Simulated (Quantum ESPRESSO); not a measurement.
# Monolayer T-MgBr2: surface electronic structure, part 3 of 7

Wanted: the bands by layer, the work function or ionisation potential, and valence spectra of monolayer T-MgBr2.

Quantum ESPRESSO 7.5; DFT, PBEsol, plane waves, ultrasoft GBRV pseudopotentials, scalar-relativistic.

So far, gap on the k-mesh (eV): step 2 (the crystal that the slab is cut from) 4.12.

### 4. Self-consistent run

The self-consistent run comes first.

File scf.in:

```
&control
  calculation = 'scf'
  prefix = 'pes'
  outdir = './tmp'
  pseudo_dir = './pp'
  tprnfor = .true.
/
&system
  ibrav = 0
  nat = 3
  ntyp = 2
  ecutwfc = 40.0
  ecutrho = 200.0
  occupations = 'smearing'
  nbnd = 20
  smearing = 'fd'
  degauss = 0.00147
/
&electrons
  conv_thr = 3e-09
  mixing_beta = 0.3
  electron_maxstep = 120
  mixing_mode = 'local-TF'
/
ATOMIC_SPECIES
Br 79.9040 br_pbesol_v1.4.uspp.F.UPF
Mg 24.3050 mg_pbesol_v1.4.uspp.F.UPF
CELL_PARAMETERS angstrom
 3.781173420 0.000000000 0.000000000
 -1.890586710 3.274592240 0.000000000
 0.000000000 0.000000000 18.130000000
ATOMIC_POSITIONS crystal
Br 0.333333330 0.666666670 0.583238250
Mg 0.000000000 0.000000000 0.500000000
Br 0.666666670 0.333333330 0.416761750
K_POINTS automatic
12 12 1 0 0 0
```

The run is started by

```
$ OMP_NUM_THREADS=1 mpirun -n 8 pw.x -nk 8 -in scf.in > scf.out
```

The program printed:

```text
[banner, memory and clock lines left out]
Program PWSCF v.7.5 starts

          URL

     Message from routine setup:
     using ibrav=0 with symmetry is DISCOURAGED, use correct ibrav instead

     G-vector sticks info

     bravais-lattice index     =            0
     lattice parameter (alat)  =       7.1454  a.u.
     unit-cell volume          =    1514.8800 (a.u.)^3
     number of atoms/cell      =            3
     number of atomic types    =            2
     number of electrons       =        24.00
     number of Kohn-Sham states=           20
     kinetic-energy cutoff     =      40.0000  Ry
     charge density cutoff     =     200.0000  Ry
     scf convergence threshold =      3.0E-09
     mixing beta               =       0.3000
     number of iterations used =            8  local-TF  mixing
     Exchange-correlation= SLA  PW   PSX  PSC
                           (   1   4  10   8   0   0   0)

     celldm(1)=   7.145382  celldm(2)=   0.000000  celldm(3)=   0.000000
     celldm(4)=   0.000000  celldm(5)=   0.000000  celldm(6)=   0.000000

     crystal axes: (cart. coord. in units of alat)
               a(1) = (   1.000000   0.000000   0.000000 )
               a(2) = (  -0.500000   0.866025   0.000000 )
               a(3) = (   0.000000   0.000000   4.794808 )

     reciprocal axes: (cart. coord. in units 2 pi/alat)
               b(1) = (  1.000000  0.577350 -0.000000 )
               b(2) = (  0.000000  1.154701  0.000000 )
               b(3) = (  0.000000 -0.000000  0.208559 )

     PseudoPot. # 1 for Br read from file:
     ./pp/br_pbesol_v1.4.uspp.F.UPF
     Pseudo is Ultrasoft + core correction, Zval =  7.0
     Generated by new atomic code, or converted to UPF format
     Using radial grid of  879 points,  6 beta functions with:
                l(1) =   0
                l(2) =   0
                l(3) =   1
                l(4) =   1
                l(5) =   2
                l(6) =   2
     Q(r) pseudized with  8 coefficients,  rinner =    1.200   1.200   1.200
                                                       1.200   1.200

     PseudoPot. # 2 for Mg read from file:
     ./pp/mg_pbesol_v1.4.uspp.F.UPF
     Pseudo is Ultrasoft, Zval = 10.0
     Generated by new atomic code, or converted to UPF format
     Using radial grid of  821 points,  7 beta functions with:
                l(1) =   0
                l(2) =   0
                l(3) =   0
                l(4) =   1
                l(5) =   1
                l(6) =   2
                l(7) =   2
     Q(r) pseudized with  8 coefficients,  rinner =    1.200   1.200   1.200
                                                       1.200   1.200

     atomic species   valence    mass     pseudopotential
     Br                7.00    79.90400     Br( 1.00)
     Mg               10.00    24.30500     Mg( 1.00)

     12 Sym. Ops., with inversion, found

   Cartesian axes

     site n.     atom                  positions (alat units)
         1        Br     tau(   1) = (  -0.0000000   0.5773503   2.7965153  )
         2        Mg     tau(   2) = (   0.0000000   0.0000000   2.3974039  )
         3        Br     tau(   3) = (   0.5000000   0.2886751   1.9982925  )

     number of k points=    19  Fermi-Dirac smearing, width (Ry)=  0.0015
                       cart. coord. in units 2pi/alat
        k(    1) = (   0.0000000   0.0000000   0.0000000), wk =   0.0138889
        k(    2) = (   0.0000000   0.0962250   0.0000000), wk =   0.0833333
        k(    3) = (   0.0000000   0.1924501   0.0000000), wk =   0.0833333
        k(    4) = (   0.0000000   0.2886751   0.0000000), wk =   0.0833333
        k(    5) = (   0.0000000   0.3849002   0.0000000), wk =   0.0833333
        k(    6) = (   0.0000000   0.4811252   0.0000000), wk =   0.0833333
        k(    7) = (   0.0000000  -0.5773503   0.0000000), wk =   0.0416667
        k(    8) = (   0.0833333   0.1443376   0.0000000), wk =   0.0833333
        k(    9) = (   0.0833333   0.2405626   0.0000000), wk =   0.1666667
        k(   10) = (   0.0833333   0.3367877   0.0000000), wk =   0.1666667
        k(   11) = (   0.0833333   0.4330127   0.0000000), wk =   0.1666667
        k(   12) = (   0.0833333   0.5292377   0.0000000), wk =   0.1666667
        k(   13) = (   0.1666667   0.2886751   0.0000000), wk =   0.0833333
        k(   14) = (   0.1666667   0.3849002   0.0000000), wk =   0.1666667
        k(   15) = (   0.1666667   0.4811252   0.0000000), wk =   0.1666667
        k(   16) = (   0.1666667   0.5773503   0.0000000), wk =   0.0833333
        k(   17) = (   0.2500000   0.4330127   0.0000000), wk =   0.0833333
        k(   18) = (   0.2500000   0.5292377   0.0000000), wk =   0.1666667
        k(   19) = (   0.3333333   0.5773503   0.0000000), wk =   0.0277778

     Dense  grid:    72245 G-vectors     FFT dimensions: (  36,  36, 160)

     Smooth grid:    51815 G-vectors     FFT dimensions: (  30,  30, 144)

     Initial potential from superposition of free atoms

     starting charge      23.6997, renormalised to      24.0000

     negative rho (up, down):  4.336E-04 0.000E+00
     Starting wfcs are   13 randomized atomic wfcs +    7 random wfcs

     per-process dynamical memory:    57.3 Mb

     Self-consistent Calculation

     iteration #  1     ecut=    40.00 Ry     beta= 0.30
     Davidson diagonalization with overlap
     ethr =  1.00E-02,  avg # of iterations =  9.1

     Threshold (ethr) on eigenvalues was too large:
     Diagonalizing with lowered threshold

     Davidson diagonalization with overlap
     ethr =  2.99E-04,  avg # of iterations =  8.9

     negative rho (up, down):  2.947E-04 0.000E+00

     total energy              =    -206.49488060 Ry
     estimated scf accuracy    <       0.07083858 Ry

     iteration #  2     ecut=    40.00 Ry     beta= 0.30
     Davidson diagonalization with overlap
     ethr =  2.95E-04,  avg # of iterations =  1.3

     negative rho (up, down):  2.650E-04 0.000E+00

     total energy              =    -206.46502657 Ry
     estimated scf accuracy    <       0.04812104 Ry

     iteration #  3     ecut=    40.00 Ry     beta= 0.30
     Davidson diagonalization with overlap
     ethr =  2.01E-04,  avg # of iterations =  2.0

     negative rho (up, down):  1.140E-04 0.000E+00

     total energy              =    -206.47146598 Ry
     estimated scf accuracy    <       0.00336324 Ry

     iteration #  4     ecut=    40.00 Ry     beta= 0.30
     Davidson diagonalization with overlap
     ethr =  1.40E-05,  avg # of iterations = 13.9

     negative rho (up, down):  7.370E-05 0.000E+00

     total energy              =    -206.47225398 Ry
     estimated scf accuracy    <       0.00098056 Ry

     iteration #  5     ecut=    40.00 Ry     beta= 0.30
     Davidson diagonalization with overlap
     ethr =  4.09E-06,  avg # of iterations =  7.1

     negative rho (up, down):  1.828E-04 0.000E+00

     total energy              =    -206.47227714 Ry
     estimated scf accuracy    <       0.00028434 Ry

     iteration #  6     ecut=    40.00 Ry     beta= 0.30
     Davidson diagonalization with overlap
     ethr =  1.18E-06,  avg # of iterations =  4.6

     negative rho (up, down):  3.897E-04 0.000E+00

     total energy              =    -206.47227569 Ry
     estimated scf accuracy    <       0.00009013 Ry

     iteration #  7     ecut=    40.00 Ry     beta= 0.30
     Davidson diagonalization with overlap
     ethr =  3.76E-07,  avg # of iterations =  2.4

     negative rho (up, down):  4.439E-04 0.000E+00

     total energy              =    -206.47229468 Ry
     estimated scf accuracy    <       0.00001461 Ry

     iteration #  8     ecut=    40.00 Ry     beta= 0.30
     Davidson diagonalization with overlap
     ethr =  6.09E-08,  avg # of iterations =  4.7

     negative rho (up, down):  4.535E-04 0.000E+00

     total energy              =    -206.47230076 Ry
     estimated scf accuracy    <       0.00000603 Ry

     iteration #  9     ecut=    40.00 Ry     beta= 0.30
     Davidson diagonalization with overlap
     ethr =  2.51E-08,  avg # of iterations =  1.9

     negative rho (up, down):  2.943E-04 0.000E+00

     total energy              =    -206.47229852 Ry
     estimated scf accuracy    <       0.00000339 Ry

     iteration # 10     ecut=    40.00 Ry     beta= 0.30
     Davidson diagonalization with overlap
     ethr =  1.41E-08,  avg # of iterations =  3.3

     negative rho (up, down):  2.034E-04 0.000E+00

     total energy              =    -206.47229869 Ry
     estimated scf accuracy    <       0.00000028 Ry

     iteration # 11     ecut=    40.00 Ry     beta= 0.30
     Davidson diagonalization with overlap
     ethr =  1.18E-09,  avg # of iterations =  5.0

     negative rho (up, down):  1.456E-04 0.000E+00

     total energy              =    -206.47229876 Ry
     estimated scf accuracy    <       0.00000010 Ry

     iteration # 12     ecut=    40.00 Ry     beta= 0.30
     Davidson diagonalization with overlap
     ethr =  3.96E-10,  avg # of iterations =  2.1

     negative rho (up, down):  8.642E-05 0.000E+00

     total energy              =    -206.47229863 Ry
     estimated scf accuracy    <       0.00000007 Ry

     iteration # 13     ecut=    40.00 Ry     beta= 0.30
     Davidson diagonalization with overlap
     ethr =  2.96E-10,  avg # of iterations =  2.0

     negative rho (up, down):  7.984E-05 0.000E+00

     End of self-consistent calculation

          k = 0.0000 0.0000 0.0000 (  6483 PWs)   bands (ev):

   -77.6195 -44.5768 -44.5768 -44.5764 -17.6001 -17.0604  -6.8821  -4.4524
    -4.1694  -4.1694  -3.8379  -3.8379   1.0320   2.1372   3.1749   3.2661
     4.2166   5.1754   5.1754   5.3005

          k = 0.0000 0.0962 0.0000 (  6491 PWs)   bands (ev):

   -77.6194 -44.5770 -44.5768 -44.5764 -17.5647 -17.0401  -6.8470  -4.6119
    -4.2715  -4.2422  -4.0781  -3.8626   1.3208   2.4416   3.2650   3.3371
     4.2244   4.9826   5.2728   5.3176

          k = 0.0000 0.1925 0.0000 (  6459 PWs)   bands (ev):

   -77.6194 -44.5777 -44.5770 -44.5763 -17.4645 -16.9847  -6.7645  -5.1922
    -4.6285  -4.4187  -4.2903  -3.9428   1.9325   2.9662   3.4657   3.5830
     4.1867   4.8734   5.2026   5.6436

          k = 0.0000 0.2887 0.0000 (  6452 PWs)   bands (ev):

   -77.6194 -44.5786 -44.5772 -44.5761 -17.3172 -16.9109  -6.7298  -5.8785
    -5.1190  -4.6277  -4.3106  -4.0634   2.3324   2.8777   3.6502   4.0384
     4.5323   4.8882   5.4802   5.8757

          k = 0.0000 0.3849 0.0000 (  6460 PWs)   bands (ev):

   -77.6193 -44.5795 -44.5774 -44.5760 -17.1525 -16.8436  -6.9220  -6.3946
    -5.3196  -4.8131  -4.3647  -4.1866   2.0575   2.8702   3.6665   4.4403
     4.7849   5.4137   5.6551   5.8938

          k = 0.0000 0.4811 0.0000 (  6480 PWs)   bands (ev):

   -77.6193 -44.5802 -44.5776 -44.5758 -17.0106 -16.8079  -7.2284  -6.6894
    -5.2422  -4.9380  -4.4631  -4.2761   1.7324   2.8519   3.4375   4.7047
     5.3388   5.8348   5.9846   6.3035

          k = 0.0000-0.5774 0.0000 (  6496 PWs)   bands (ev):

   -77.6193 -44.5805 -44.5777 -44.5758 -16.9472 -16.8045  -7.3571  -6.7932
    -5.1580  -4.9818  -4.5293  -4.3085   1.6110   2.8550   3.3058   4.7094
     5.8052   6.1807   6.3307   6.6600

          k = 0.0833 0.1443 0.0000 (  6463 PWs)   bands (ev):

   -77.6194 -44.5775 -44.5769 -44.5763 -17.4969 -17.0022  -6.7875  -4.9694
    -4.6126  -4.2839  -4.2316  -3.9671   1.7753   2.9248   3.4090   3.4813
     4.1293   4.9439   5.0754   5.6694

          k = 0.0833 0.2406 0.0000 (  6461 PWs)   bands (ev):

[...]
4.2531   4.8589   5.2118   5.6609

          k = 0.0833 0.3368 0.0000 (  6461 PWs)   bands (ev):

[...]
4.6863   5.1244   5.5241   5.6414

          k = 0.0833 0.4330 0.0000 (  6476 PWs)   bands (ev):

[...]
5.0789   5.5757   5.8460   5.9759

          k = 0.0833 0.5292 0.0000 (  6483 PWs)   bands (ev):

[...]
5.4214   5.8975   6.4770   6.7953

          k = 0.1667 0.2887 0.0000 (  6443 PWs)   bands (ev):

[...]
4.5157   4.9808   5.2106   5.6587

          k = 0.1667 0.3849 0.0000 (  6459 PWs)   bands (ev):

[...]
5.0780   5.3841   5.5996   5.7726

          k = 0.1667 0.4811 0.0000 (  6481 PWs)   bands (ev):

[...]
5.3849   5.6556   6.2587   6.4656

          k = 0.1667 0.5774 0.0000 (  6478 PWs)   bands (ev):

   -77.6193 -44.5801 -44.5782 -44.5758 -16.9023 -16.7935  -7.1814  -6.6299
    -5.6545  -5.2685  -4.6393  -4.4583   2.2432   3.6548   3.9124   4.8962
     5.1116   6.4357   6.5180   6.8692

          k = 0.2500 0.4330 0.0000 (  6479 PWs)   bands (ev):

   -77.6193 -44.5798 -44.5784 -44.5758 -16.9658 -16.7890  -6.9653  -6.4322
    -5.8851  -5.2131  -4.8310  -4.3478   2.6235   3.7870   4.2713   5.1128
     5.4543   5.7188   5.8875   6.1926

          k = 0.2500 0.5292 0.0000 (  6489 PWs)   bands (ev):

   -77.6193 -44.5798 -44.5787 -44.5757 -16.8743 -16.7890  -6.9903  -6.4576
    -6.0865  -5.5014  -4.7076  -4.4581   2.5366   4.0125   4.2566   5.1827
     5.7305   6.1381   6.4336   6.7292

          k = 0.3333 0.5774 0.0000 (  6525 PWs)   bands (ev):

   -77.6193 -44.5793 -44.5793 -44.5757 -16.8149 -16.8149  -6.8665  -6.3474
    -6.3474  -5.7227  -4.5796  -4.5796   2.5862   4.1893   4.1893   5.7784
     6.2104   6.2104   6.3313   6.6345

     the Fermi energy is    -0.8891 ev

!    total energy              =    -206.47229866 Ry
     estimated scf accuracy    <          7.2E-10 Ry
     smearing contrib. (-TS)   =       0.00000000 Ry
     internal energy E=F+TS    =    -206.47229866 Ry

     The total energy is F=E-TS. E is the sum of the following terms:
     one-electron contribution =    -646.12770550 Ry
     hartree contribution      =     321.27322656 Ry
     xc contribution           =     -56.08273500 Ry
     ewald contribution        =     174.46491528 Ry

     convergence has been achieved in  13 iterations

     negative rho (up, down):  7.984E-05 0.000E+00

     Forces acting on atoms (cartesian axes, Ry/au):

     atom    1 type  1   force =     0.00000000    0.00000000    0.00191321
     atom    2 type  2   force =     0.00000000    0.00000000    0.00000000
     atom    3 type  1   force =     0.00000000    0.00000000   -0.00191321

     Total force =     0.002706     Total SCF correction =     0.000014

     XML data file, charge density, pseudopotentials, collected wavefunctions

                                        0.00s GPU  (     242 calls)
```

Wall time 17 s (8 MPI ranks of Arm Neoverse V2, shared host).

Numbers from this step:

```
free energy  : -2809.1987 eV
Fermi energy : -0.8891 eV
```

### 5. Planar potential and vacuum level

pp.x writes the bare plus Hartree potential and average.x takes its planar mean, whose flat part in the vacuum is the vacuum level.

File pp.in:

```
&inputpp
  prefix = 'pes'
  outdir = './tmp'
  filplot = 'v.dat'
  plot_num = 11
/
```

File average.in:

```
1
v.dat
1.0
400
3
3.779
```

The run is started by

```
$ OMP_NUM_THREADS=1 pp.x -in pp.in > pp.out
$ OMP_NUM_THREADS=1 average.x < average.in > average.out
```

The program printed:

```text
[banner, memory and clock lines left out]
Program POST-PROC v.7.5 starts

          URL

     ./tmp/pes.save/

     IMPORTANT: XC functional enforced from input :
     Exchange-correlation= PBESOL
                           (   1   4  10   8   0   0   0)
     Any further DFT definition will be discarded
     Please, verify this is what you really want

     G-vector sticks info

     negative rho (up, down):  7.984E-05 0.000E+00

     Calling punch_plot, plot_num =  11
     Writing data to file  v.dat
     Message from routine chdens:
     namelist plot not found or invalid, exiting
```

Wall time 1.9 s (1 MPI rank).

This step gave:

```
ionisation potential, upper face                                    : 7.293 eV
upper vacuum level less the lowest empty level (Kohn–Sham affinity) : 2.423 eV
ionisation potential, lower face                                    : 7.293 eV
```

From the valence-band maximum. Planar mean, electrostatic potential against z:

| z (Å) | planar mean, electrostatic potential (eV) |
| --- | --- |
| 0.0 | 7.29 |
| 0.5 | 7.29 |
| 1.0 | 7.29 |
| 1.5 | 7.29 |
| 2.0 | 7.29 |
| 2.5 | 7.29 |
| 3.0 | 7.29 |
| 3.5 | 7.29 |
| 4.0 | 7.29 |
| 4.5 | 7.29 |
| 5.0 | 7.28 |
| 5.5 | 7.23 |
| 6.0 | 6.99 |
| 6.5 | 5.74 |
| 7.0 | 1.39 |
| 7.5 | 9.07 |
| 8.0 | 0.267 |
| 8.5 | -0.925 |
| 9.0 | -4.88 |
| 9.5 | -1.86 |
| 10.0 | -1.35 |
| 10.5 | 8.67 |
| 11.0 | 2.52 |
| 11.5 | 4.93 |
| 12.0 | 6.83 |
| 12.5 | 7.20 |
| 13.0 | 7.28 |
| 13.5 | 7.29 |
| 14.0 | 7.29 |
| 14.5 | 7.29 |
| 15.0 | 7.29 |
| 15.5 | 7.29 |
| 16.0 | 7.29 |
| 16.5 | 7.29 |
| 17.0 | 7.29 |
| 17.5 | 7.29 |
| 18.0 | 7.29 |

[end of part 3 of 7]

[Logs are printed without paths, hosts, clocks, repeated set-up lines and the standing remarks that a program may print on its own settings, such as how far it seeks lower states.]

[Hosts, paths, dates, database ids (printed as entryN), source tags and the programs' standing remarks are cut or masked in the printed files.]

[Maps of the electrostatic potential energy from the unnamed code leave out the sawtooth potential of an applied field or a dipole correction, so their vacuum need not be flat; work functions include it.]
